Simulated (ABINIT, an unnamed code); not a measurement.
Two runs on InP (F-43m).

The database entry behind the starting cell differs from later determinations by our own check (0.1 to 0.3 % short, probably kX units), so it need not match the best structure at ambient conditions.

Symmetry: F-43m, No. 216, cubic system. The conventional cell has a = 5.861 Å, b = 5.861 Å, c = 5.861 Å, α = 90.00°, β = 90.00°, γ = 90.00°. In has 4 P at 2.54 Å nearest. Nearest to P lie 4 In at 2.54 Å. Farther neighbours are not listed.

```cif
data_structure
_symmetry_space_group_name_H-M 'P 1'
_symmetry_Int_Tables_number 1
_cell_length_a 4.1444
_cell_length_b 4.1444
_cell_length_c 4.1444
_cell_angle_alpha 60.000
_cell_angle_beta 60.000
_cell_angle_gamma 60.000
_cell_volume 50.33
loop_
_atom_site_label
_atom_site_type_symbol
_atom_site_fract_x
_atom_site_fract_y
_atom_site_fract_z
_atom_site_occupancy
In1 In 0.00000 0.00000 0.00000 1
P2 P 0.25000 0.25000 0.25000 1
```

The cell and positions come from the Crystallography Open Database and are kept as given unless a step says otherwise.

The first (ABINIT, G0W0 on PBE, norm-conserving files, 4×4×4 mesh, 42 bands, screening to 114.3 eV, Godby-Needs plasmon pole) moved the gap on the mesh from 0.71 eV to 1.02 eV.

**Question.** What gap does the second give (ABINIT, one-shot COHSEX on PBE, norm-conserving files, 4×4×4 mesh, 42 bands, screening to 114.3 eV, static)?

1.33 eV, that is +0.31 eV from the first. The static limit lacks the factor Z and usually overshoots.

In the one-shot COHSEX run levels were corrected at 1 k point alone, so a gap called «on the mesh» is the least over those, and an edge elsewhere would be missed.

The 4×4×4 mesh is coarse for this cell, which bears on the long-range parts of exchange and screening.

Wall times in the study that this comes from, which may hold more runs than are used here (ABINIT, PBE, InP, 2 atoms, cutoff 31 Ha), all on 1 thread of Arm Neoverse V1, shared host:

| run | k-mesh | bands | screening cutoff | frequencies | wall time |
| --- | --- | --- | --- | --- | --- |
| SCF | 6×6×6 | – | – | – | 21 s |
| states at fixed density | 4×4×4 | 98 | – | – | 60 s |
| screening | 4×4×4 | 42 | 4.2 Ha | plasmon pole | 19 s |
| G0W0 self-energy | 4×4×4 | 42 | 4.2 Ha | plasmon pole | 5.2 s |
| one-shot COHSEX self-energy | 4×4×4 | 42 | 4.2 Ha | – | 2.8 s |

Each time is that of one step. Some steps read the files of earlier runs, which need not all be listed here.

[Paths, hosts, dates, memory and timing lines, banners, echoed tables and standing remarks are left out of the program output.]

[Logs are printed without paths, hosts, clocks, repeated set-up lines and the standing remarks that a program may print on its own settings, such as how far it seeks lower states.]

[Runs of the session that timed out or met a known fault of the program may be left out.]

[Hosts, paths, dates, database ids (printed as entryN), source tags and the programs' standing remarks are cut or masked in the printed files.]

[G0W0 gaps are taken among the corrected bands and points alone; a level outside them can change the order at an edge.]

[Where the unnamed code stands beside ABINIT at settings called matched, ABINIT's density can come from a denser mesh and the files from another edition; pairs whose starting gaps differed by over 0.03 eV were left out, so agreement reads better than it is.]
